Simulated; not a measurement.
# Na_i (6-fold void) (−1) in a 56-atom cell of Na2MoO4 (Fd-3m), part 2 of 2

Aim: the structure, spin and electronic states of Na_i (6-fold void) in Na2MoO4 (Fd-3m) with charge −1. The model is a cell of 56 host atoms with 1 Na put in.

Plane-wave PAW DFT, PBEsol; relaxation and single points of a defect supercell at fixed charge in a uniform background.

So far: Starting point; Relaxing the atoms, PBEsol.

### 3. Single point on the relaxed structure

Level of this step: plane-wave PAW DFT, PBEsol; single point of a charged defect supercell on the structure relaxed with PBEsol.

The relaxed structure is kept and the sampling changed to a 2×2×2 shifted mesh. This run also reports how far each state near the gap is spread, and the spin density at the nuclei.

The sampling is now a 2×2×2 shifted mesh.

Contents of qm1_M2.point/input.yaml:

```yaml
crystal:
  checkpoint: "../qm1_M2.relax.run"
  host: checkpoint
total_charge: -1
basis:
  ecutwfc: 420
  xc_grid: 2
hamiltonian:
  xc: pbesol
kpoints:
  mp_grid: { grid: [2, 2, 2], shift: [0.5, 0.5, 0.5] }
magnetization:
  spin_polarized: true
  initial_magnetization: 2
  spin_locking: { lock_magnetization: hard }
scf:
  occupations: { method: fermi_dirac, width: 0.01 }
  max_iter: 60
output:
  forces: true
  eigenvalues: true
  charged_corrections:
    epsilon: 2.94
    static_epsilon: 6.43
    defect_position: [0.397476, 0.625, 0.352524]
  eigenstates: { localisation: true }
  populations: true
  efg: {}
checkpoint:
  read: "../qm1_M2.relax.run"
  write: "../qm1_M2.point.run"
  compress: false
  write_wavefunctions: false
  write_every: 100000
```

Launch:

```bash
$ dft run input.yaml --threads 4 --pin off --max-ram 7536MiB --backend cpu --events-out ev --progress --plain --runs-dir out
```

Numbers of over 12 decimals in the logs are rounded to 6 here.

The program printed:

```text
[...]
crystal.checkpoint: the structure is that of <dir>, a `relax` run, at its step 9: its result, under pbesol at a charge of -1 e; 57 atoms read, 0 with a starting moment; crystal.structure_sha256 for this input is
Mo: output.efg is read without spin–orbit coupling, which moves field gradients at and beside such atoms by some per cent and up to a factor of two; PAW files take it under magnetization.noncollinear and magnetization.spin_orbit
[...]
Crystal: 57 atoms, lattice volume = 750.032 Å³
Basis set: ecut = 420 eV, 14771 PW (Γ), exchange–correlation on 128×128×128 points (8 copies of the dense FFT grid, shifted against one another)
Bands: 287, of which v1, the nominal top of the filled ones, is band 229 counted from 1 (228 counted from 0)
Symmetry: 1 space group operations
[...]
k-points: 4 of 8 (time reversal used)
[...]
Stability of the state it starts from, as read at its close in the collinear treatment: not read negative (Ritz values of 1 − χ₀K, real part plus size of imaginary part, from 1.0 to 1.2, by its mixing steps under no symmetry); [...]
Starting moments: Σ|m| = 2 μB on 57 of 57 sites; this step starts from the density that it was given
[...]
iter 1 solved again at ethr=3.77e-6 eV; its pass at ethr=3.10e-3 eV (dr2=1.72e-2 eV) is discarded
[...]
SCF iter  11: F=-82240.030922 eV  HF=-82240.030922 eV  |F-HF|=1.65e-8  |Δ(HF+E_count)|=   1.62e-8  Δρ=9.62e-7 (↑9.62e-7 ↓8.43e-7)  dr2=2.46e-8  dr2_m=9.71e-10  M=2.000 μB ∫|m|=2.106 μB  ethr=7.16e-12  ⟨swp⟩=3.0  Hψ=5194  notcnv=0
SCF 1 converged in 11 iterations: F = -82240.030922 eV  dr2 = 2.46e-8
[...]
SCF converged after 11 iterations
[...]
Magnetization: 2.0000 μB (230.0000 up, 228.0000 down)
Absolute magnetization: 2.1148 μB (∫|ρ↑−ρ↓|, with the PAW one-centre terms)
[...]
Per-site moments (μB) at R_I (Å): [(0.00042501, 0.919450), (0.00138067, 0.976554), (0.000425232, 0.919350), [... 54 left out ...]
Free energy (F): -82240.030922 eV
[...]
Internal energy: -82240.030204 eV  (E = F + TS)
E sigma→0 (E₀):  -82240.030563 eV
Entropy (-TS):   -0.000718 eV (-0.013 meV/atom)
Fermi energy:    8.723388 (↑ 8.723641, ↓ 6.901322) eV
[...]
--- Forces (eV/Å), atoms counted from 1 ---
  atom   1  Na    -0.00036952     0.00401092     0.00020799
  atom   2  Na    -0.00462913    -0.00006691     0.00432248
  [... 1 atom left out ...]
  atom   4  Na     0.00356331     0.00009967    -0.00318407
  [... 15 atoms left out ...]
  atom  20  Mo    -0.01184711    -0.00384964     0.03765748
  [... 1 atom left out ...]
  atom  22  Mo    -0.03162111    -0.00074940     0.01417539
  [... 3 atoms left out ...]
  atom  26  O      0.02065841     0.00950762     0.01749292
  [... 3 atoms left out ...]
  atom  30  O     -0.00277706     0.00095167    -0.00073230
  [... 5 atoms left out ...]
  atom  36  O      0.01331603     0.00094897    -0.01557679
  [... 5 atoms left out ...]
  atom  42  O      0.00333038     0.00617589    -0.00257424
  [... 6 atoms left out ...]
  atom  49  O     -0.02419329    -0.01332002    -0.02915580
  [... 4 atoms left out ...]
  atom  54  O      0.00987845     0.00241617    -0.01050175
  [... 2 atoms left out ...]
  atom  57  Na     0.00481098     0.00090681    -0.00528546
  max |Σ_I F_I| component: 1.30e-4 eV/Å
--- PAW observables at the nuclei: V_zz in 10²¹ V/m², potentials from the cell's mean, atoms counted from 1 ---
  [... 6 lines on atoms farther from the defect left out ...]
  atom   4  Na V_zz =    -1.089389   η = 0.9515   by run symmetry: allowed
            electrostatic potential = -978.648119 V   contact ρ = 5876.247842 e/Å³   contact ρ_s (e/Å³): all electrons +0.233714, valence +0.227865
  [... 30 lines on atoms farther from the defect left out ...]
  atom  20  Mo V_zz =    -8.641971   η = 0.7833   by run symmetry: allowed
[...]
atom  22  Mo V_zz =    -8.626512   η = 0.7926   by run symmetry: allowed
[...]
atom  26  O  V_zz =    +4.213757   η = 0.5716   by run symmetry: allowed
[...]
atom  30  O  V_zz =    +2.805725   η = 0.7262   by run symmetry: allowed
[...]
atom  36  O  V_zz =    +4.750367   η = 0.5714   by run symmetry: allowed
[...]
atom  42  O  V_zz =    +2.841408   η = 0.7111   by run symmetry: allowed
[...]
atom  49  O  V_zz =    +4.247411   η = 0.5702   by run symmetry: allowed
[...]
atom  54  O  V_zz =    +4.782972   η = 0.5719   by run symmetry: allowed
[...]
atom  57  Na V_zz =    -0.154662   η = 0.5600   by run symmetry: allowed
[...]
--- Charged-cell corrections in eV (Makov–Payne, q = -1.000 e, ε = 2.940 of the electrons, 6.430 with the ions) ---
[...]
E_corr1          = +0.764750  (monopole, q²α_M/2εL)
  F Makov-Payne    = n/a  (the rows are of the electrons' constant alone; dft place-levels tells what screens the charge)
[...]
--- Band table (eV; the first three rows and the last of 8) ---
[...]
[... further k-points left out ...]
--- Löwdin populations: 57 sites ---
  site symbol       q [e]    m [muB]
     0     Na      8.2650     0.0026
     1     Na      8.2626     0.0064
  [... 1 atom left out ...]
     3     Na      8.2736     0.0227
  [... 15 atoms left out ...]
    19     Mo     12.6244     0.5704
  [... 1 atom left out ...]
    21     Mo     12.6251     0.5743
  [... 3 atoms left out ...]
    25      O      6.8067     0.0604
  [... 3 atoms left out ...]
    29      O      6.7975     0.0206
  [... 5 atoms left out ...]
    35      O      6.8103     0.0705
  [... 5 atoms left out ...]
    41      O      6.7984     0.0216
  [... 6 atoms left out ...]
    48      O      6.8058     0.0613
  [... 4 atoms left out ...]
    53      O      6.8110     0.0711
  [... 2 atoms left out ...]
    56     Na      8.2541     0.0035
  spilling = 0.004771 (of n_electrons = 458.000000)
```

Wall time 59 s (4 threads of Intel Xeon 6975P-C (Granite Rapids), shared host); peak memory 4.3 GiB.

Under PBEsol at a 2×2×2 shifted mesh the largest force component on this structure is 0.05 eV/Å.

From eigenstates.tsv, first k-point; energies on the run's zero. The participation number counts the atoms that a state is spread over, of 57; bands count from 0.

| spin | band | energy (eV) | occupation | participation | largest share on | share |
| --- | --- | --- | --- | --- | --- | --- |
| down | 222 | 4.534 | 1.00 | 11.4 | O36 | 0.16 |
| down | 223 | 4.574 | 1.00 | 10.3 | O49 | 0.18 |
| down | 224 | 4.608 | 1.00 | 8.4 | O26 | 0.21 |
| down | 225 | 4.662 | 1.00 | 9.5 | O54 | 0.19 |
| down | 226 | 4.919 | 1.00 | 6.5 | O36 | 0.20 |
| down | 227 | 4.994 | 1.00 | 6.5 | O54 | 0.22 |
| down | 228 | 8.807 | 0.00 | 15.1 | Mo17 | 0.14 |
| down | 229 | 8.813 | 0.00 | 13.9 | Mo24 | 0.15 |
| down | 230 | 8.879 | 0.00 | 13.1 | Mo17 | 0.17 |
| down | 231 | 8.886 | 0.00 | 16.2 | Mo18 | 0.12 |
| down | 232 | 8.933 | 0.00 | 13.2 | Mo19 | 0.17 |
| up | 224 | 4.566 | 1.00 | 8.9 | O26 | 0.21 |
| up | 225 | 4.612 | 1.00 | 9.8 | O54 | 0.19 |
| up | 226 | 4.776 | 1.00 | 7.0 | O49 | 0.19 |
| up | 227 | 4.855 | 1.00 | 7.1 | O54 | 0.19 |
| up | 228 | 8.625 | 1.00 | 7.9 | Mo20 | 0.24 |
| up | 229 | 8.651 | 1.00 | 10.5 | Mo22 | 0.21 |
| up | 230 | 8.776 | 0.01 | 13.9 | Mo24 | 0.15 |
| up | 231 | 8.792 | 0.00 | 17.6 | Mo17 | 0.12 |
| up | 232 | 8.823 | 0.00 | 18.4 | Mo21 | 0.10 |
| up | 233 | 8.864 | 0.00 | 17.8 | Mo17 | 0.11 |
| up | 234 | 8.920 | 0.00 | 17.4 | Mo23 | 0.11 |

Under PBEsol at the first k-point of a 2×2×2 shifted mesh, the highest filled state is spin up, spread over 10 of 57 atoms, and the lowest empty one, 0.12 eV above it, is spin up, spread over 14 of 57 atoms.

Valence electrons by atom (Löwdin), nearest atoms first, with the excess over far atoms of the same element, which can also hold differences between inequivalent host sites (the log counts sites from 0):

| atom | distance from the centre (Å) | electrons | excess |
| --- | --- | --- | --- |
| Na57 | 0.13 | 8.254 | -0.010 |
| O54 | 2.14 | 6.811 | 0.108 |
| O36 | 2.15 | 6.810 | 0.107 |
| O26 | 2.28 | 6.807 | 0.103 |
| O49 | 2.29 | 6.806 | 0.103 |
| O42 | 2.45 | 6.798 | 0.095 |
| O30 | 2.46 | 6.797 | 0.094 |
| Mo22 | 2.47 | 12.625 | 0.177 |

The largest moments in the atoms' spheres: Mo22 0.31, Mo20 0.31, O54 0.05, O36 0.05, O49 0.04, O26 0.04 μB.

Contact couplings A = (2/3) μ0 ge μB gN μN ρs / (2S h), for each element's most abundant magnetic isotope:

| atom | isotope | distance from the centre (Å) | contact spin density (e/Å³) | A (MHz) |
| --- | --- | --- | --- | --- |
| Mo22 | 95Mo | 2.47 | -1.26 | 27.3 |
| Mo20 | 95Mo | 2.49 | -1.25 | 27.2 |
| Na4 | 23Na | 2.94 | 0.234 | 20.5 |
| Na9 | 23Na | 3.06 | 0.195 | 17.1 |
| Na8 | 23Na | 3.06 | 0.192 | 16.8 |
| Na5 | 23Na | 3.31 | 0.0919 | 8.1 |
| Na10 | 23Na | 3.31 | 0.0886 | 7.8 |
| Na2 | 23Na | 3.44 | 0.0698 | 6.1 |
| O36 | 17O | 2.15 | 0.0945 | -4.2 |
| O54 | 17O | 2.14 | 0.0945 | -4.2 |

### 4. Results

| Item | Value |
| --- | --- |
| charge | −1 |
| total moment | 2.00 μB, locked in the input |
| energy gained in the first finished relaxation of this state as set up | 4.61 eV, from the start as set up |
| largest displacement from the places given at the start | 0.49 Å |
| neighbours of Na57 | O 2.21, O 2.22, O 2.27, O 2.28, O 2.36, O 2.37 Å |
| highest filled state at the first k-point | spin up, spread over 10 of 57 atoms |
| lowest empty state at the first k-point | 0.12 eV above it, spin up, spread over 14 of 57 atoms |
| largest contact hyperfine coupling | 27 MHz (95Mo, Mo22) |

**Reading.** At charge −1 the cell relaxes by 4.61 eV from its start (a figure that depends in part on that start) in its first finished relaxation; after the last one (PBEsol) atoms stand up to 0.49 Å from the places given at the start; at the first k-point the highest filled state is spread over 10 of 57 atoms and the lowest empty one lies 0.12 eV above it. The energy fell by 4.610 eV from the randomly displaced start; against the sites as typed, Mo20 ends farthest off, by 0.49 Å, once the mean shift is taken out. What this leaves open: PBEsol makes the gap too small and tends to spread out bound carriers.

[Logs are printed without paths, hosts, clocks, repeated set-up lines and the standing remarks that a program may print on its own settings, such as how far it seeks lower states.]

[Hosts, paths, dates, database ids (printed as entryN), source tags and the programs' standing remarks are cut or masked in the printed files.]

[A defect's name tells the site on which it was built; relaxed atoms can leave that site.]

[For some hosts the program warned that the k-mesh of the response run may be too coarse for force constants and the static dielectric constant; such warnings are not shown here.]
